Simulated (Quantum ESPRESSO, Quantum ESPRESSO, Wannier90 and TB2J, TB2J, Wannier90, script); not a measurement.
# MnS: do exchange couplings predict the energies of magnetic orders?

How well do couplings taken about one state of MnS predict the energy of another order?

Program: Quantum ESPRESSO, Wannier90 and TB2J. Level of theory: PBE with U = 4 eV on Mn, plane waves, collinear spins. Results are calculated unless marked as measured.

### Step 1. Set-up

It takes space group F-43m (No. 216, cubic). The conventional cell has a = 5.600 Å, b = 5.600 Å, c = 5.600 Å, α = 90.00°, β = 90.00°, γ = 90.00°. Mn has 4 S at 2.42 Å nearest. Nearest to S lie 4 Mn at 2.42 Å. Farther neighbours and most contacts between anions are not listed.

The cell is taken from the Crystallography Open Database. 

### Step 2. Self-consistent run

Isotropic couplings come from the two spin channels of a collinear state, so this run has no spin–orbit coupling. It also sets the energy scale for the windows.

Starting order: parallel moments.

Input file scf.in:

```
&control
  calculation = 'scf', prefix = 'w', outdir = './tmp', pseudo_dir = './pseudo'
/
&system
  ibrav = 0, nat = 2, ntyp = 2
  ecutwfc = 98
  occupations = 'smearing', smearing = 'fd', degauss = 0.003675
  nbnd = 17
  nspin = 2
  starting_magnetization(1) = 0.450
/
&electrons
  conv_thr = 1e-09, mixing_beta = 0.4, mixing_mode = 'local-TF', electron_maxstep = 100
/
CELL_PARAMETERS angstrom
 0.00000000 2.80000000 2.80000000
 2.80000000 0.00000000 2.80000000
 2.80000000 2.80000000 0.00000000
ATOMIC_SPECIES
 Mn 1.0 Mn.upf
 S 1.0 S.upf
ATOMIC_POSITIONS crystal
 Mn 0.00000000 0.00000000 0.00000000
 S 0.25000000 0.25000000 0.25000000
K_POINTS automatic
 7 7 7 0 0 0
HUBBARD ortho-atomic
 U Mn-3d 4.0
```

Command:

```console
$ OMP_NUM_THREADS=1 mpirun -n 4 pw.x -nk 4 -in scf.in > scf.out
```

Numbers of over 12 decimals in the logs are rounded to 6 here.

Log:

```text
[excerpt: banner, timings and solver notes left out]
Program PWSCF v.7.5 starts
     bravais-lattice index     =            0
     lattice parameter (alat)  =       7.4829  a.u.
     unit-cell volume          =     296.2789 (a.u.)^3
     number of atoms/cell      =            2
     number of atomic types    =            2
     number of electrons       =        21.00
     number of Kohn-Sham states=           17
     kinetic-energy cutoff     =      98.0000  Ry
     charge density cutoff     =     392.0000  Ry
     scf convergence threshold =      1.0E-09
     mixing beta               =       0.4000
     number of iterations used =            8  local-TF  mixing
     Exchange-correlation= PBE
                           (   1   4   3   4   0   0   0)
     Hubbard projectors: ortho-atomic
     Hubbard parameters of DFT+U (Dudarev formulation) in eV:
     U(Mn-3d) =  4.0000
     Internal variables: lda_plus_u =T, lda_plus_u_kind = 0
     Internal variables: orbital_resolved =F, hub_pot_fix =F, apply_U = F
     celldm(1)=   7.482934  celldm(2)=   0.000000  celldm(3)=   0.000000
     celldm(4)=   0.000000  celldm(5)=   0.000000  celldm(6)=   0.000000
     crystal axes: (cart. coord. in units of alat)
               a(1) = (   0.000000   0.707107   0.707107 )
               a(2) = (   0.707107   0.000000   0.707107 )
               a(3) = (   0.707107   0.707107   0.000000 )
     reciprocal axes: (cart. coord. in units 2 pi/alat)
               b(1) = ( -0.707107  0.707107  0.707107 )
               b(2) = (  0.707107 -0.707107  0.707107 )
               b(3) = (  0.707107  0.707107 -0.707107 )
     PseudoPot. # 1 for Mn read from file:
     ./pseudo/Mn.upf
     Pseudo is Norm-conserving + core correction, Zval = 15.0
     Generated using ONCVPSP code by D. R. Hamann
     PseudoPot. # 2 for S  read from file:
     ./pseudo/S.upf
     Pseudo is Norm-conserving + core correction, Zval =  6.0
     Generated using ONCVPSP code by D. R. Hamann
     atomic species   valence    mass     pseudopotential
     Mn               15.00     1.00000     Mn( 1.00)
     S                 6.00     1.00000     S ( 1.00)
     Starting magnetic structure
     atomic species   magnetization
     Mn              0.450
     S               0.000
     24 Sym. Ops. (no inversion) found
[... cut ...]
     8.7674   9.8042  10.3201  10.6418  10.7626  12.7665  13.8854  16.9121
    17.7017
          k = 0.4041 0.2020 0.0000 (  4836 PWs)   bands (ev):
   -70.1610 -38.7886 -38.7869 -38.7862  -5.3815   3.0710   4.1688   4.5621
     9.5190  10.0746  10.4146  10.8171  11.3256  12.6393  13.9375  14.5552
    16.3312
          k =-0.2020-0.4041 0.6061 (  4857 PWs)   bands (ev):
   -70.1609 -38.7893 -38.7874 -38.7866  -5.1841   2.8587   3.8484   4.4770
     9.3555   9.8493  10.3330  10.7896  11.1265  13.2640  14.0194  14.9606
    16.4568
          k =-0.1010-0.5051 0.7071 (  4867 PWs)   bands (ev):
   -70.1610 -38.7894 -38.7875 -38.7870  -5.1063   2.8491   3.9427   4.2600
     8.9358   9.7956  10.4597  10.6036  10.9555  13.0226  14.0790  15.6425
    17.1425
          k = 0.0000-0.4041 0.6061 (  4865 PWs)   bands (ev):
   -70.1610 -38.7891 -38.7881 -38.7870  -5.0788   3.1460   3.4262   4.2825
     9.0147   9.7946  10.3561  10.6954  11.0774  13.5075  14.4083  15.4033
    16.1154
     the Fermi energy is     7.8668 ev
!    total energy              =    -239.94289561 Ry
     estimated scf accuracy    <          6.8E-10 Ry
     smearing contrib. (-TS)   =      -0.00000000 Ry
     internal energy E=F+TS    =    -239.94289561 Ry
     The total energy is F=E-TS. E is the sum of the following terms:
     one-electron contribution =    -152.44356001 Ry
     hartree contribution      =      82.32446943 Ry
     xc contribution           =     -43.14455513 Ry
     ewald contribution        =    -126.71880431 Ry
     Hubbard energy            =       0.03955441 Ry
     total magnetization       =     5.00 Bohr mag/cell
     absolute magnetization    =     5.00 Bohr mag/cell
     convergence has been achieved in  11 iterations
     XML data file, charge density, pseudopotentials, collected wavefunctions
     Called by init_run:
     Called by electrons:
     Called by c_bands:
     Called by *egterg:
     Called by h_psi:
                                        0.00s GPU  (     376 calls)
     General routines
     Parallel routines
     Hubbard U routines
=------------------------------------------------------------------------------=
   JOB DONE.
=------------------------------------------------------------------------------=
=------------------------------------------------------------------------------=
   JOB DONE.
=------------------------------------------------------------------------------=
```

The job ended after 14 s (4 MPI ranks of Arm Neoverse V2, shared host).

This step gave:

```yaml
fermi_energy: 7.867 eV
magnetization: 5 μB
absolute_magnetization: 5 μB
```

Spin moment in the sphere by atom:

```csv
atom,spin moment in the sphere (μB)
Mn1,4.36
S2,0.05
```

The run ends ferromagnetic, in the typed pattern.

### Step 3. States on the Wannier mesh

This interface needs every point of a uniform mesh, without symmetry, and many empty states for the outer window.

Input file nscf.in:

```
&control
  calculation = 'nscf', prefix = 'w', outdir = './tmp', pseudo_dir = './pseudo', verbosity = 'low'
/
&system
  ibrav = 0, nat = 2, ntyp = 2
  ecutwfc = 98
  occupations = 'smearing', smearing = 'fd', degauss = 0.003675
  nbnd = 21
  nspin = 2
  starting_magnetization(1) = 0.450
  nosym = .true., noinv = .true.
/
&electrons
  conv_thr = 1e-09, mixing_beta = 0.4, mixing_mode = 'local-TF', electron_maxstep = 100, diago_full_acc = .true.
/
CELL_PARAMETERS angstrom
 0.00000000 2.80000000 2.80000000
 2.80000000 0.00000000 2.80000000
 2.80000000 2.80000000 0.00000000
ATOMIC_SPECIES
 Mn 1.0 Mn.upf
 S 1.0 S.upf
ATOMIC_POSITIONS crystal
 Mn 0.00000000 0.00000000 0.00000000
 S 0.25000000 0.25000000 0.25000000
K_POINTS crystal
64
 0.0000000000 0.0000000000 0.0000000000 0.01562500
 0.0000000000 0.0000000000 0.2500000000 0.01562500
 0.0000000000 0.0000000000 0.5000000000 0.01562500
 ... (the rest of the uniform mesh)
HUBBARD ortho-atomic
 U Mn-3d 4.0
```

Command:

```console
$ OMP_NUM_THREADS=1 mpirun -n 4 pw.x -nk 4 -in nscf.in > nscf.out
```

Log:

```text
[excerpt: banner, timings and solver notes left out]
[banner, memory and clock lines left out]
     bravais-lattice index     =            0
     lattice parameter (alat)  =       7.4829  a.u.
     unit-cell volume          =     296.2789 (a.u.)^3
     number of atoms/cell      =            2
     number of atomic types    =            2
     number of electrons       =        21.00
     number of Kohn-Sham states=           21
     kinetic-energy cutoff     =      98.0000  Ry
     charge density cutoff     =     392.0000  Ry
[...]
0.000  0.000  0.000 -0.000  0.071
     Number of occupied Hubbard levels =    5.2315
     Atomic wfc used for Hubbard projectors are orthogonalized
     Starting wfcs are   14 randomized atomic wfcs +    7 random wfcs
     Band Structure Calculation
     End of band structure calculation
     Number of k-points >= 100: set verbosity='high' to print the bands.
     the Fermi energy is     7.8628 ev
     (compare with:     7.8668 eV, computed in scf)
     XML data file, pseudopotentials, collected wavefunctions
                                        0.00s GPU  (    1222 calls)
     Hubbard U routines
     Hubbard U routines
```

The job ended after 34 s (4 MPI ranks; 2.3 min of CPU time).

### Step 4. The interface to Wannier90, spin up

Overlaps and projections are written for Wannier90; the same call with spin_component = 'down' serves the other channel.

Input file pw2wan.in:

```
&inputpp
  outdir = './tmp', prefix = 'w', seedname = 'w_up'
  write_mmn = .true., write_amn = .true., spin_component = 'up'
/
```

Command:

```console
$ OMP_NUM_THREADS=1 mpirun -n 4 pw2wannier90.x -in pw2wan.in > pw2wannier90_up.out
```

Log:

```text
[excerpt: banner, timings and solver notes left out]
[banner, memory and clock lines left out]
     Reading nscf_save data
     ./tmp/w.save/
     IMPORTANT: XC functional enforced from input :
     Exchange-correlation= PBE
                           (   1   4   3   4   0   0   0)
     Any further DFT definition will be discarded
     Please, verify this is what you really want
     Reading collected, re-writing distributed wavefunctions
      Spin CASE ( up )
  Wannier mode is: standalone
  -----------------
  *** Reading nnkp
  -----------------
[...]
[... cut ...]
    0.353553    0.353553    0.353553  1  2  1    1.000000
    0.353553    0.353553    0.353553  1  3  1    1.000000
  Reading data about k-point neighbours
  All neighbours are found
  Opening pp-files
  *** Compute  A projections
  Number of local k points =      128
  AMN calculated
  ---------------
  *** Compute  M
  ---------------
  Number of local k points =      128
  MMN calculated
  *** Orbital terms are not computed
  *** SHC terms are not computed
  ----------------
  *** Write bands
  ----------------
  *** Plot info is not printed
  *** Parity info is not printed
  ------------
  *** Stop pp
  ------------
     Internal routines:
     Internal routines:
```

Wall time 9.1 s (4 MPI ranks); 36 s of CPU time.

### Step 5. Wannier90, spin up

The subspace is chosen for smoothness across the zone with the frozen states kept; with no localisation steps the functions are the projections of the trial orbitals on that subspace.

Input file w_up.win:

```
num_wann = 10
num_bands = 17
exclude_bands = 1-4
dis_win_max = 20.07
dis_froz_max = 10.87
dis_num_iter = 100
dis_conv_tol = 1e-7
dis_mix_ratio = 0.8
num_iter = 0
conv_tol = 1e-6
conv_window = 4
num_print_cycles = 50
guiding_centres = true
write_hr = true
write_xyz = true
begin projections
f=0.000000,0.000000,0.000000:s;d
f=0.250000,0.250000,0.250000:s;p
end projections
begin unit_cell_cart
ang
 0.00000000 2.80000000 2.80000000
 2.80000000 0.00000000 2.80000000
 2.80000000 2.80000000 0.00000000
end unit_cell_cart
begin atoms_frac
Mn 0.00000000 0.00000000 0.00000000
S 0.25000000 0.25000000 0.25000000
end atoms_frac
mp_grid = 4 4 4
begin kpoints
 0.0000000000 0.0000000000 0.0000000000
 0.0000000000 0.0000000000 0.2500000000
 0.0000000000 0.0000000000 0.5000000000
 ... (the rest of the uniform mesh)
end kpoints
```

Command:

```console
$ OMP_NUM_THREADS=1 mpirun -n 4 wannier90.x w_up > wannier90_up.out
```

Log:

```text
[excerpt: banners, tables of k-points and intermediate centres left out]
                                    SYSTEM
                                    ------
                              Lattice Vectors (Ang)
                    a_1     0.000000   2.800000   2.800000
                    a_2     2.800000   0.000000   2.800000
                    a_3     2.800000   2.800000   0.000000
                   Unit Cell Volume:      43.90400  (Ang^3)
                        Reciprocal-Space Vectors (Ang^-1)
                    b_1    -1.121997   1.121997   1.121997
[...]
 All done: wannier90 exiting
```

Hardware: 4 MPI ranks.

Read from the output:

```yaml
gauge_invariant_spread: 10.74 Å²
diagonal_spread: 3.557 Å²
off_diagonal_spread: 4.006 Å²
total_spread: 18.31 Å²
```

Interpolated by postw90 (geninterp) along a path through the zone, the model misses the run's bands near the Fermi energy by 28 meV r.m.s. (89 meV at most).

### Step 6. Wannier90, spin down

w_dn.win is the same file as w_up.win; the overlaps are those of the other spin channel.

Command:

```console
$ OMP_NUM_THREADS=1 mpirun -n 4 wannier90.x w_dn > wannier90_dn.out
```

Log:

```text
[excerpt: banners, tables of k-points and intermediate centres left out]
                                    SYSTEM
                                    ------
                              Lattice Vectors (Ang)
                    a_1     0.000000   2.800000   2.800000
                    a_2     2.800000   0.000000   2.800000
                    a_3     2.800000   2.800000   0.000000
                   Unit Cell Volume:      43.90400  (Ang^3)
                        Reciprocal-Space Vectors (Ang^-1)
                    b_1    -1.121997   1.121997   1.121997
[...]
 All done: wannier90 exiting
```

Numbers from this step:

```yaml
gauge_invariant_spread: 11.50 Å²
diagonal_spread: 0.06895 Å²
off_diagonal_spread: 4.218 Å²
total_spread: 15.79 Å²
```

Interpolated by postw90 (geninterp) along a path through the zone, the model misses the run's bands near the Fermi energy by 44 meV r.m.s. (92 meV at most).

### Step 7. Couplings by TB2J, mesh 7×7×7

TB2J builds Green's functions from the two spin models and rotates the on-site exchange splitting of each magnetic atom.

Command:

```console
$ OMP_NUM_THREADS=1 wann2J.py --posfile POSCAR --efermi 7.8668 --kmesh 7 7 7 --elements Mn --prefix_up w_up --prefix_down w_dn --emin -15.3 --nz 60 --rcut 8 --np 1 --output_path TB2J_results > tb2j.out
```

Log:

```text
TB2J version 0.9.22
Copyright (C) 2018-2026  TB2J group.
This software is distributed with the 2-Clause BSD License, without any warranty. For more details, see the LICENSE file delivered with this software.
Reading atomic structure from file ./POSCAR.
Reading Wannier90 hamiltonian: spin up.
Reading Wannier90 hamiltonian: spin down.
Starting to calculate exchange.
Using CPU for calculation.
starting to prepare eigenvalues and eigenvectors for 343 k-points...
Finished preparing eigenvalues and eigenvectors.
starting to prepare eigenvalues and eigenvectors for 343 k-points...
Finished preparing eigenvalues and eigenvectors.
A gap is found at -14.592134, set emin to it.
Green's function Calculation started.
All calculation finished. The results are in TB2J_results directory.
```

The first shells (meV; mean, least and largest); the sums below use all pairs:

```csv
pair,distance (Å),pairs,mean,least,largest
Mn-Mn,3.960,12,-6.11,-6.18,-6.05
Mn-Mn,5.600,6,0.0965,0.0958,0.0971
Mn-Mn,6.859,24,0.0598,0.0474,0.0804
```

A run on the coarser mesh 5×5×5 gave -6.13 meV for the first shell, close to this value; farther shells can move more.

(Part 1 of 2 ends here.)

[Logs and program files are shortened in this print: banners, set-up blocks, solver, clock and traceback lines can be left out without a mark of their own.]

[Logs are printed without paths, hosts, clocks, repeated set-up lines and the standing remarks that a program may print on its own settings, such as how far it seeks lower states.]

[Hosts, paths, dates, database ids (printed as entryN), source tags and the programs' standing remarks are cut or masked in the printed files.]

[Where a cell is said to come from a database of computed structures, the database is the Materials Project.]

[Lattice constants of own cells that a recipe calls measured were typed without a cited source.]
